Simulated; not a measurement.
**Collinear magnetic orders of Cr2CuSe4**

Wanted: the moments of Cr2CuSe4 and the energy of each order that was tried.

Main program and level: unnamed code; PBE with U = 3.5 eV on Cr d and U = 6 eV on Cu d; plane-wave spin-polarised DFT, collinear, default PAW files, self-consistent single point.

**1. The structure**

It takes space group Fd-3m (No. 227, cubic). The conventional cell has a = 10.337 Å, b = 10.337 Å, c = 10.337 Å, α = 90.00°, β = 90.00°, γ = 90.00°. Cr has 6 Se at 2.51 Å nearest. Cu has 4 Se at 2.37 Å nearest. Nearest to Se lie 1 Cu at 2.37 Å and 3 Cr at 2.51 Å. Farther neighbours and most contacts between anions are not listed.

**2. Run 1 (ferro ++++++)**

The first start has every moment pointing the same way.

Contents of input.yaml:

```yaml
crystal:
  lattice:
    - [0.0, 5.1685, 5.1685]
    - [5.1685, 0.0, 5.1685]
    - [5.1685, 5.1685, 0.0]
  atoms:
    - { symbol: Cr, position: [0.125, 0.125, 0.125], spin: 3.0 }
    - { symbol: Cr, position: [0.625, 0.125, 0.125], spin: 3.0 }
    - { symbol: Cr, position: [0.125, 0.125, 0.625], spin: 3.0 }
    - { symbol: Cr, position: [0.125, 0.625, 0.125], spin: 3.0 }
    - { symbol: Cu, position: [0.75, 0.75, 0.75], spin: 1.0 }
    - { symbol: Cu, position: [0.5, 0.5, 0.5], spin: 1.0 }
    - { symbol: Se, position: [0.88239, 0.88239, 0.88239] }
    - { symbol: Se, position: [0.89717, 0.36761, 0.36761] }
    - { symbol: Se, position: [0.88239, 0.88239, 0.35283] }
    - { symbol: Se, position: [0.36761, 0.89717, 0.36761] }
    - { symbol: Se, position: [0.35283, 0.88239, 0.88239] }
    - { symbol: Se, position: [0.36761, 0.36761, 0.36761] }
    - { symbol: Se, position: [0.88239, 0.35283, 0.88239] }
    - { symbol: Se, position: [0.36761, 0.36761, 0.89717] }
magnetization:
  spin_polarized: true
kpoints:
  mp_grid: { grid: [4, 4, 4] }
hamiltonian:
  xc: pbe
  hubbard:
    sites:
      - { species: Cr, l: d, u_eff: 3.5 }
      - { species: Cu, l: d, u_eff: 6.0 }
scf:
  occupations: { method: fermi_dirac, width: 0.1 }
checkpoint:
  write: ground.run
  compress: false
  write_wavefunctions: false
  write_every: 100000
```

The run is started by

```
dft run input.yaml --threads 4 --pin off --max-ram 15360MiB --backend cpu --events-out ev --progress --plain --runs-dir out
```

Numbers of over 12 decimals in the logs are rounded to 6 here.

Log:

```text
Cr: projections on atomic orbitals take those of the free atom [Ne] 3s2 3p6 3d5 4s1, of charge +0.00 (hamiltonian.pseudopotentials.projection_atoms); the dataset's partial waves leave at most 7.0e-7 of an orbital's norm unspanned inside its sphere
Cu: projections on atomic orbitals take those of the free atom [Ne] 3s2 3p6 3d10 4s1, of charge +0.00 (hamiltonian.pseudopotentials.projection_atoms); the dataset's partial waves leave at most 2.0e-6 of an orbital's norm unspanned inside its sphere
Se: projections on atomic orbitals take those of the free atom [Ar] 3d10 4s2 4p4, of charge +0.00 (hamiltonian.pseudopotentials.projection_atoms); the dataset's partial waves leave at most 2.3e-6 of an orbital's norm unspanned inside its sphere
Engine: dft, aarch64-unknown-linux-gnu
Pseudopotentials: kind: paw
Pseudopotential: Cr, paw, valence charge 14, recommended cutoff 420 eV (normal), Cr.paw
Pseudopotential: Cu, paw, valence charge 19, recommended cutoff 420 eV (normal), Cu.paw
Pseudopotential: Se, paw, valence charge 16, recommended cutoff 420 eV (normal), Se.paw
Functional definition: PBE
  parameter kappa = 0.804
  parameter beta = 0.066725
  exchange = pbe_x(kappa = kappa, mu = beta*pi^2/3)
  correlation = pbe_c(beta = beta)
Crystal: 14 atoms, lattice volume = 276.136 Å³
Basis set: ecut = 420 eV, 5329 PW (Γ)
Bands: 142, of which v1, the nominal top of the filled ones, is band 111 counted from 1 (110 counted from 0)
Symmetry: 48 space group operations
Space group: Fd-3m (ITA 227), of the structure as read, at distance tolerance 6.5e-5 Å
Magnetic group: BNS 227.128 (UNI 1630), of the structure as read, at distance tolerance 6.5e-5 Å
k-points: 8 of 64
Non-local potential: Cr, projectors of the file, l = 0: 3, l = 1: 2, l = 2: 3, l = 3: 1
Non-local potential: Cu, projectors of the file, l = 0: 3, l = 1: 2, l = 2: 3, l = 3: 1
Non-local potential: Se, projectors of the file, l = 0: 2, l = 1: 2, l = 2: 3, l = 3: 1
PAW form: soft (Blöchl's): semilocal exchange-correlation on the pseudo side does not see the compensation charge
PAW one-centre angular grid: Cr, 590 points (default); XC on 64 Gauss nodes
PAW one-centre angular grid: Cu, 590 points (default); XC on 64 Gauss nodes
PAW one-centre angular grid: Se, 590 points (default); XC on 64 Gauss nodes
Initial density: superposition of atomic densities (chi_scale 0.1, normalization cell, long waves kept (reshape's long-wave potential 0.09 eV rms))
Starting moments: Σ|m| = 14 μB on 6 of 14 sites
Initial wavefunctions: pseudopotential atomic-orbital guess
Functional: x = pbe(κ = 0.804, μ = 0.219515), c = pbe(β = 0.066725)
SCF iter   1: F=—  HF=-70518.099937 eV  |F-HF|=—  |Δ(HF+E_count)|=         —  Δρ=1.68e-1 (↑1.21e-1 ↓1.68e-1)  dr2=2.44e2  dr2_m=3.45e0  M=18.398 μB ∫|m|=19.185 μB  β_m=1.00  ethr=3.10e-3  ⟨swp⟩=5.1  Hψ=7674  notcnv=0  defer=18
preconditioner: auto → Kerker (q_TF=auto, 2.631 Å⁻¹)  [metal: Δε(μ)=0.008 eV  Ē_g=9.097 eV  σ=0.100 eV  W_gap=0.02  n_scr=64 (ndim 8)  ℏωp=21.7 eV  f_vac=0.031  D(μ)=18.66/eV (n_scr^D=180)]
spin=Collinear: Kerker preconditioning applied to the charge; magnetization (m = ρ↑ − ρ↓) channel mixes plain (no charge-response kernel on spin).
SCF iter   2: F=—  HF=-70517.071475 eV  |F-HF|=—  |Δ(HF+E_count)|=    1.03e0  Δρ=1.29e-1 (↑5.19e-2 ↓1.29e-1)  dr2=2.66e1  dr2_m=1.31e1  M=10.859 μB ∫|m|=16.028 μB  β_m=0.30  ethr=3.10e-3  ⟨swp⟩=3.9  Hψ=5659  notcnv=0  defer=211
SCF iter   3: F=—  HF=-70509.754425 eV  |F-HF|=—  |Δ(HF+E_count)|=    7.32e0  Δρ=6.55e-2 (↑3.74e-2 ↓6.55e-2)  dr2=4.59e0  dr2_m=5.80e0  M=11.374 μB ∫|m|=16.476 μB  β_m=0.30  ethr=3.10e-3  ⟨swp⟩=3.0  Hψ=5257  notcnv=0  defer=261
SCF iter   4: F=—  HF=-70510.872378 eV  |F-HF|=—  |Δ(HF+E_count)|=    1.12e0  Δρ=5.37e-2 (↑5.37e-2 ↓1.41e-2)  dr2=6.63e0  dr2_m=2.63e0  M=11.866 μB ∫|m|=16.789 μB  β_m=0.30  ethr=2.07e-3  ⟨swp⟩=2.7  Hψ=4760  notcnv=0  defer=256
SCF iter   5: F=—  HF=-70510.456131 eV  |F-HF|=—  |Δ(HF+E_count)|=   4.16e-1  Δρ=3.60e-2 (↑1.64e-2 ↓3.60e-2)  dr2=9.02e-1  dr2_m=1.70e0  M=11.208 μB ∫|m|=16.776 μB  β_m=0.30  ethr=2.07e-3  ⟨swp⟩=2.9  Hψ=4407  notcnv=0  defer=262
SCF iter   6: F=—  HF=-70510.721352 eV  |F-HF|=—  |Δ(HF+E_count)|=   2.65e-1  Δρ=2.60e-2 (↑1.25e-2 ↓2.60e-2)  dr2=5.18e-1  dr2_m=9.12e-1  M=11.130 μB ∫|m|=16.744 μB  β_m=0.30  ethr=4.06e-4  ⟨swp⟩=2.2  Hψ=2830  notcnv=0  defer=263
SCF iter   7: F=—  HF=-70510.807413 eV  |F-HF|=—  |Δ(HF+E_count)|=   8.61e-2  Δρ=1.56e-2 (↑1.26e-2 ↓1.56e-2)  dr2=8.34e-2  dr2_m=4.95e-1  M=11.116 μB ∫|m|=16.773 μB  β_m=0.30  ethr=2.33e-4  ⟨swp⟩=2.2  Hψ=2744  notcnv=0  defer=263
Mixer restart at iter 7: flushing history
spin-set hold released at iteration 7 (site moments contracting): the magnetisation degrees of freedom join the quasi-Newton model from the next iteration; the mixer history was flushed
SCF iter   8: F=—  HF=-70510.897330 eV  |F-HF|=—  |Δ(HF+E_count)|=   8.99e-2  Δρ=1.11e-2 (↑9.76e-3 ↓1.11e-2)  dr2=4.70e-2  dr2_m=2.69e-1  M=11.084 μB ∫|m|=16.769 μB  β_m=0.65  ethr=3.76e-5  ⟨swp⟩=1.6  Hψ=2582  notcnv=0  defer=260
SCF iter   9: F=—  HF=-70511.020893 eV  |F-HF|=—  |Δ(HF+E_count)|=   1.24e-1  Δρ=9.18e-4 (↑7.48e-4 ↓9.18e-4)  dr2=9.26e-3  dr2_m=6.22e-4  M=11.004 μB ∫|m|=16.714 μB  β_m=0.70  ethr=2.12e-5  ⟨swp⟩=2.4  Hψ=3530  notcnv=0  defer=260
SCF iter  10: F=—  HF=-70511.024574 eV  |F-HF|=—  |Δ(HF+E_count)|=   3.68e-3  Δρ=1.85e-3 (↑1.85e-3 ↓1.46e-3)  dr2=2.08e-2  dr2_m=6.62e-4  M=11.006 μB ∫|m|=16.664 μB  β_m=0.66  ethr=4.17e-6  ⟨swp⟩=2.2  Hψ=4148  notcnv=0  defer=257
SCF iter  11: F=—  HF=-70511.023415 eV  |F-HF|=—  |Δ(HF+E_count)|=   1.16e-3  Δρ=7.64e-4 (↑7.64e-4 ↓3.15e-4)  dr2=2.56e-3  dr2_m=3.54e-4  M=11.006 μB ∫|m|=16.604 μB  β_m=0.66  ethr=4.17e-6  ⟨swp⟩=2.0  Hψ=4096  notcnv=0  defer=255
SCF iter  12: F=—  HF=-70511.023958 eV  |F-HF|=—  |Δ(HF+E_count)|=   5.43e-4  Δρ=3.02e-4 (↑3.02e-4 ↓2.59e-4)  dr2=1.64e-3  dr2_m=2.71e-5  M=11.014 μB ∫|m|=16.589 μB  β_m=0.75  ethr=1.15e-6  ⟨swp⟩=2.0  Hψ=2956  notcnv=0  defer=255
SCF iter  13: F=—  HF=-70511.024224 eV  |F-HF|=—  |Δ(HF+E_count)|=   2.66e-4  Δρ=3.01e-4 (↑3.01e-4 ↓1.72e-4)  dr2=6.34e-4  dr2_m=3.22e-5  M=11.013 μB ∫|m|=16.568 μB  β_m=0.87  ethr=7.41e-7  ⟨swp⟩=2.0  Hψ=2352  notcnv=0  defer=255
SCF iter  14: F=—  HF=-70511.024383 eV  |F-HF|=—  |Δ(HF+E_count)|=   1.58e-4  Δρ=5.75e-5 (↑5.75e-5 ↓3.99e-5)  dr2=6.14e-5  dr2_m=8.72e-7  M=11.016 μB ∫|m|=16.551 μB  β_m=0.84  ethr=2.85e-7  ⟨swp⟩=2.0  Hψ=2639  notcnv=0  defer=255
SCF iter  15: F=—  HF=-70511.024403 eV  |F-HF|=—  |Δ(HF+E_count)|=   2.04e-5  Δρ=4.94e-5 (↑4.94e-5 ↓2.38e-5)  dr2=1.85e-5  dr2_m=1.49e-6  M=11.017 μB ∫|m|=16.545 μB  β_m=0.92  ethr=2.77e-8  ⟨swp⟩=2.0  Hψ=3772  notcnv=0  defer=256
SCF iter  16: F=—  HF=-70511.024406 eV  |F-HF|=—  |Δ(HF+E_count)|=   2.59e-6  Δρ=2.86e-5 (↑2.86e-5 ↓9.69e-6)  dr2=3.39e-6  dr2_m=6.53e-7  M=11.017 μB ∫|m|=16.546 μB  β_m=0.82  ethr=8.31e-9  ⟨swp⟩=2.1  Hψ=3592  notcnv=0  defer=256
SCF iter  17: F=-70511.024406 eV  HF=-70511.024406 eV  |F-HF|=8.20e-8  |Δ(HF+E_count)|=   2.34e-7  Δρ=5.65e-6 (↑3.28e-6 ↓5.65e-6)  dr2=8.27e-8  dr2_m=3.56e-8  M=11.017 μB ∫|m|=16.547 μB  ethr=4.50e-11  ⟨swp⟩=2.0  Hψ=6993  notcnv=0
SCF 1 converged in 17 iterations: F = -70511.024406 eV  dr2 = 8.27e-8
  greatest PAW one-centre occupation: 1.000 electrons in one spin orbital (limit 2), on the Cu atom at site 5 (counted from 0), in its partial waves of l = 0
SCF converged after 17 iterations
Magnetization: 11.0166 μB (116.5083 up, 105.4917 down)
Absolute magnetization: 16.4200 μB (∫|ρ↑−ρ↓|, with the PAW one-centre terms)
Spin contamination: 1.6635 ħ² per cell (⟨S²⟩ above its minimum at these occupations)
Per-site moments (μB) at R_I (Å): [(3.066525, 1.035451), (3.066525, 1.035451), (3.066525, 1.035451), (3.066525, 1.035451), (-0.070669, 0.977765), (-0.070669, 0.977765), (-0.210123, 0.977765), (-0.210123, 0.977765), (-0.210123, 0.977765), (-0.210123, 0.977765), (-0.210123, 0.977765), (-0.210123, 0.977765), (-0.210123, 0.977765), (-0.210123, 0.977765)]
Free energy (F): -70511.024406 eV
Harris-Foulkes:  -70511.024406 eV  (|F-HF|=8.20e-8)
Internal energy: -70510.888322 eV  (E = F + TS)
E sigma→0 (E₀):  -70510.956364 eV
Entropy (-TS):   -0.136084 eV (-9.720 meV/atom)
Fermi energy:    9.935038 eV
--- Per-component energies (eV) ---
  E_band       = -4842.769621
  E_kinetic    = 2924.148489
  E_local      = -35895.809348  (includes V_loc(G=0)·N_el)
  E_nonlocal   = -3631.782089
  E_hartree    = 16860.453276
  E_xc         = -1568.398300
  E_vxc        = -1725.028067  (∫ρ·V_xc dr)
  E_hubbard    = 8.516485  (on-site DFT+U / exact-exchange correction)
  E_vhub       = -75.521830  (the Hubbard potential's part of the band-sum identity)
  E_paw        = -23427.494380  (= ΣΔE_a)
  E_vpaw       = -159.660167  (= ΣTr[D̂ρ^β])
  E_aug_tail   = -0.002599  (compensation charges beyond the density's cutoff)
  E_ewald      = -25780.519855
  E_smearing   = -0.136084  (= −TS)
  E_closure    = -0.000000  (closes the sum)
  Σ components = -70511.024406   (vs F -70511.024406, Δ=0.00e0)
Occupation matrices written to <dir>
```

Elapsed: 16 s, on 4 threads of Arm Neoverse V2, shared host; peak memory 1.5 GiB; 62 s of CPU time.

Site moment by atom:

```
atom  site moment (μB)
 Cr1              3.07
 Cr2              3.07
 Cr3              3.07
 Cr4              3.07
 Cu5             -0.07
 Cu6             -0.07
 Se7             -0.21
 Se8             -0.21
 Se9             -0.21
Se10             -0.21
Se11             -0.21
Se12             -0.21
Se13             -0.21
Se14             -0.21
```

The run ends ferromagnetic, with moments up to 3.07 μB; some typed moments fell under 0.15 μB.

**3. Order 2, typed as antiferro ++−−+−**

Now an order with opposed moments, at the same cutoff and smearing.

To compare like with like, the orbital state of the lowest run so far is carried over.

Contents of input.yaml:

```yaml
crystal:
  lattice:
    - [0.0, 5.1685, 5.1685]
    - [5.1685, 0.0, 5.1685]
    - [5.1685, 5.1685, 0.0]
  atoms:
    - { symbol: Cr, position: [0.125, 0.125, 0.125], spin: 3.0 }
    - { symbol: Cr, position: [0.625, 0.125, 0.125], spin: 3.0 }
    - { symbol: Cr, position: [0.125, 0.125, 0.625], spin: -3.0 }
    - { symbol: Cr, position: [0.125, 0.625, 0.125], spin: -3.0 }
    - { symbol: Cu, position: [0.75, 0.75, 0.75], spin: 1.0 }
    - { symbol: Cu, position: [0.5, 0.5, 0.5], spin: -1.0 }
    - { symbol: Se, position: [0.88239, 0.88239, 0.88239] }
    - { symbol: Se, position: [0.89717, 0.36761, 0.36761] }
    - { symbol: Se, position: [0.88239, 0.88239, 0.35283] }
    - { symbol: Se, position: [0.36761, 0.89717, 0.36761] }
    - { symbol: Se, position: [0.35283, 0.88239, 0.88239] }
    - { symbol: Se, position: [0.36761, 0.36761, 0.36761] }
    - { symbol: Se, position: [0.88239, 0.35283, 0.88239] }
    - { symbol: Se, position: [0.36761, 0.36761, 0.89717] }
magnetization:
  spin_polarized: true
kpoints:
  mp_grid: { grid: [4, 4, 4] }
hamiltonian:
  xc: pbe
  hubbard:
    occupation_matrices:
      a0_more:
        matrix:
          - [0.5822, -0.0036, -0.0036, 0.0, -0.0072]
          - [-0.0036, 0.9807, 0.0011, -0.0063, -0.0011]
          - [-0.0036, 0.0011, 0.9807, 0.0063, -0.0011]
          - [0.0, -0.0063, 0.0063, 0.5822, 0.0]
          - [-0.0072, -0.0011, -0.0011, 0.0, 0.9807]
      a0_less:
        matrix:
          - [0.2567, -0.0004, -0.0004, 0.0, -0.0008]
          - [-0.0004, 0.0558, 0.0003, -0.0007, -0.0003]
          - [-0.0004, 0.0003, 0.0558, 0.0007, -0.0003]
          - [0.0, -0.0007, 0.0007, 0.2567, 0.0]
          - [-0.0008, -0.0003, -0.0003, 0.0, 0.0558]
      a1_more:
        matrix:
          - [0.5822, 0.0036, -0.0036, 0.0, 0.0072]
          - [0.0036, 0.9807, -0.0011, 0.0063, -0.0011]
          - [-0.0036, -0.0011, 0.9807, 0.0063, 0.0011]
          - [0.0, 0.0063, 0.0063, 0.5822, 0.0]
          - [0.0072, -0.0011, 0.0011, 0.0, 0.9807]
      a1_less:
        matrix:
          - [0.2567, 0.0004, -0.0004, 0.0, 0.0008]
          - [0.0004, 0.0558, -0.0003, 0.0007, -0.0003]
          - [-0.0004, -0.0003, 0.0558, 0.0007, 0.0003]
          - [0.0, 0.0007, 0.0007, 0.2567, 0.0]
          - [0.0008, -0.0003, 0.0003, 0.0, 0.0558]
      a2_more:
        matrix:
          - [0.5822, 0.0036, 0.0036, 0.0, -0.0072]
          - [0.0036, 0.9807, 0.0011, 0.0063, 0.0011]
          - [0.0036, 0.0011, 0.9807, -0.0063, 0.0011]
          - [0.0, 0.0063, -0.0063, 0.5822, 0.0]
          - [-0.0072, 0.0011, 0.0011, 0.0, 0.9807]
      a2_less:
        matrix:
          - [0.2567, 0.0004, 0.0004, 0.0, -0.0008]
          - [0.0004, 0.0558, 0.0003, 0.0007, 0.0003]
          - [0.0004, 0.0003, 0.0558, -0.0007, 0.0003]
          - [0.0, 0.0007, -0.0007, 0.2567, 0.0]
          - [-0.0008, 0.0003, 0.0003, 0.0, 0.0558]
      a3_more:
        matrix:
          - [0.5822, -0.0036, 0.0036, 0.0, 0.0072]
          - [-0.0036, 0.9807, -0.0011, -0.0063, 0.0011]
          - [0.0036, -0.0011, 0.9807, -0.0063, -0.0011]
          - [0.0, -0.0063, -0.0063, 0.5822, 0.0]
          - [0.0072, 0.0011, -0.0011, 0.0, 0.9807]
      a3_less:
        matrix:
          - [0.2567, -0.0004, 0.0004, 0.0, 0.0008]
          - [-0.0004, 0.0558, -0.0003, -0.0007, 0.0003]
          - [0.0004, -0.0003, 0.0558, -0.0007, -0.0003]
          - [0.0, -0.0007, -0.0007, 0.2567, 0.0]
          - [0.0008, 0.0003, -0.0003, 0.0, 0.0558]
      a4_more:
        matrix:
          - [0.9942, 0.0, 0.0, 0.0, 0.0]
          - [0.0, 0.9857, 0.0, 0.0, 0.0]
          - [0.0, 0.0, 0.9857, 0.0, 0.0]
          - [0.0, 0.0, 0.0, 0.9942, 0.0]
          - [0.0, 0.0, 0.0, 0.0, 0.9857]
      a4_less:
        matrix:
          - [0.9875, 0.0, 0.0, 0.0, 0.0]
          - [0.0, 0.9733, 0.0, 0.0, 0.0]
          - [0.0, 0.0, 0.9733, 0.0, 0.0]
          - [0.0, 0.0, 0.0, 0.9875, 0.0]
          - [0.0, 0.0, 0.0, 0.0, 0.9733]
      a5_more:
        matrix:
          - [0.9942, 0.0, 0.0, 0.0, 0.0]
          - [0.0, 0.9857, 0.0, 0.0, 0.0]
          - [0.0, 0.0, 0.9857, 0.0, 0.0]
          - [0.0, 0.0, 0.0, 0.9942, 0.0]
          - [0.0, 0.0, 0.0, 0.0, 0.9857]
      a5_less:
        matrix:
          - [0.9875, 0.0, 0.0, 0.0, 0.0]
          - [0.0, 0.9733, 0.0, 0.0, 0.0]
          - [0.0, 0.0, 0.9733, 0.0, 0.0]
          - [0.0, 0.0, 0.0, 0.9875, 0.0]
          - [0.0, 0.0, 0.0, 0.0, 0.9733]
    sites:
      - { site: 0, l: d, u_eff: 3.5, starting_ns: [{ spin: up, occupation_matrix: a0_more }, { spin: down, occupation_matrix: a0_less }] }
      - { site: 1, l: d, u_eff: 3.5, starting_ns: [{ spin: up, occupation_matrix: a1_more }, { spin: down, occupation_matrix: a1_less }] }
      - { site: 2, l: d, u_eff: 3.5, starting_ns: [{ spin: up, occupation_matrix: a2_less }, { spin: down, occupation_matrix: a2_more }] }
      - { site: 3, l: d, u_eff: 3.5, starting_ns: [{ spin: up, occupation_matrix: a3_less }, { spin: down, occupation_matrix: a3_more }] }
      - { site: 4, l: d, u_eff: 6.0, starting_ns: [{ spin: up, occupation_matrix: a4_more }, { spin: down, occupation_matrix: a4_less }] }
      - { site: 5, l: d, u_eff: 6.0, starting_ns: [{ spin: up, occupation_matrix: a5_less }, { spin: down, occupation_matrix: a5_more }] }
scf:
  occupations: { method: fermi_dirac, width: 0.1 }
  lower_state_search: "off"
checkpoint:
  write: ground.run
  compress: false
  write_wavefunctions: false
  write_every: 100000
```

Log:

```text
Warning: crystal.symmetry: narrowed to the stabiliser of the occupation matrices — unitary ops 4 → 2, anti-unitary 4 → 2; lowered by the specified shells (site 0, l: d), (site 1, l: d), (site 2, l: d), (site 3, l: d); largest admitted image defect 4.4e-16, smallest excluded 6.5e-5 — at a rounding scale rather than a splitting's, so precision (not physics) most likely lowered the group: (i) a fixed point transcribed at too few decimals — re-emit the block at full precision (to 7 decimals or more, rounded to nearest) from a symmetrised source (a converged report's `n_mat` / `n_mat_spinor`) (of a frozen-density pass: [rest of the remark cut]
[...]
Crystal: 14 atoms, lattice volume = 276.136 Å³
Basis set: ecut = 420 eV, 5329 PW (Γ)
Bands: 142, of which v1, the nominal top of the filled ones, is band 111 counted from 1 (110 counted from 0)
Symmetry: 2 space group operations
k-points: 24 of 64 (time reversal used)
[...]
Starting moments: Σ|m| = 14 μB on 6 of 14 sites
[...]
SCF iter   1: F=—  HF=-70517.743295 eV  |F-HF|=—  |Δ(HF+E_count)|=         —  Δρ=1.15e-1 (↑1.15e-1 ↓1.15e-1)  dr2=1.50e2  dr2_m=1.07e0  M=-0.000 μB ∫|m|=17.208 μB  β_m=1.00  ethr=3.10e-3  ⟨swp⟩=5.0  Hψ=22983  notcnv=0  defer=108
[...]
SCF iter  18: F=-70510.657198 eV  HF=-70510.657198 eV  |F-HF|=9.26e-9  |Δ(HF+E_count)|=   3.18e-8  Δρ=1.90e-6 (↑1.90e-6 ↓1.05e-6)  dr2=1.35e-8  dr2_m=2.35e-9  M=-0.000 μB ∫|m|=14.765 μB  ethr=4.50e-11  ⟨swp⟩=3.0  Hψ=15656  notcnv=0
SCF 1 converged in 18 iterations: F = -70510.657198 eV  dr2 = 1.35e-8
[...]
SCF converged after 18 iterations
Magnetization: -0.0000 μB (111.0000 up, 111.0000 down)
Absolute magnetization: 14.7783 μB (∫|ρ↑−ρ↓|, with the PAW one-centre terms)
[...]
Per-site moments (μB) at R_I (Å): [(2.993591, 1.035451), (2.993591, 1.035451), (-2.993592, 1.035451), (-2.993592, 1.035451), (3.4152412066684328e-6, 0.977765), (-3.5171354811689213e-6, 0.977765), (0.044688, 0.977765), (0.044684, 0.977765), (-0.044684, 0.977765), (-0.044688, 0.977765), (0.044688, 0.977765), (0.044684, 0.977765), (-0.044684, 0.977765), (-0.044688, 0.977765)]
Free energy (F): -70510.657198 eV
[...]
Internal energy: -70510.488938 eV  (E = F + TS)
E sigma→0 (E₀):  -70510.573068 eV
Entropy (-TS):   -0.168260 eV (-12.019 meV/atom)
Fermi energy:    9.873215 eV
[...]
--- Specified on-site occupations, and those of the state reported ---
  electrons in the specified blocks: 38.8300 specified, 38.7908 found
  site 0 (l=d) ↑: largest change of an orbital's occupation 0.0422; electrons 4.1065 specified, 4.0635 found; spectral distance 0.0432
[...]
site 2 (l=d) ↓: largest change of an orbital's occupation 0.0422; electrons 4.1065 specified, 4.0635 found; spectral distance 0.0432
[...]
and 4 further, of a largest change up to 0.0077
Occupation matrices written to <dir>
```

Wall time 76 s (4 threads); peak memory 2.1 GiB; 5 min of CPU time.

Site moment by atom:

```
atom  site moment (μB)
 Cr1              2.99
 Cr2              2.99
 Cr3             -2.99
 Cr4             -2.99
 Cu5              0.00
 Cu6              0.00
 Se7              0.04
 Se8              0.04
 Se9             -0.04
Se10             -0.04
Se11              0.04
Se12              0.04
Se13             -0.04
Se14             -0.04
```

The run ends antiferromagnetic, with moments up to 2.99 μB; some typed moments fell under 0.15 μB, 26.2 meV an atom above the first run in free energy.

(Continued in part 2 of 2.)

[Logs and program files are shortened in this print: banners, set-up blocks, solver, clock and traceback lines can be left out without a mark of their own.]

[Logs are printed without paths, hosts, clocks, repeated set-up lines and the standing remarks that a program may print on its own settings, such as how far it seeks lower states.]

[Hosts, paths, dates, database ids (printed as entryN), source tags and the programs' standing remarks are cut or masked in the printed files.]

[Where a cell is said to come from a database of computed structures, the database is the Materials Project.]
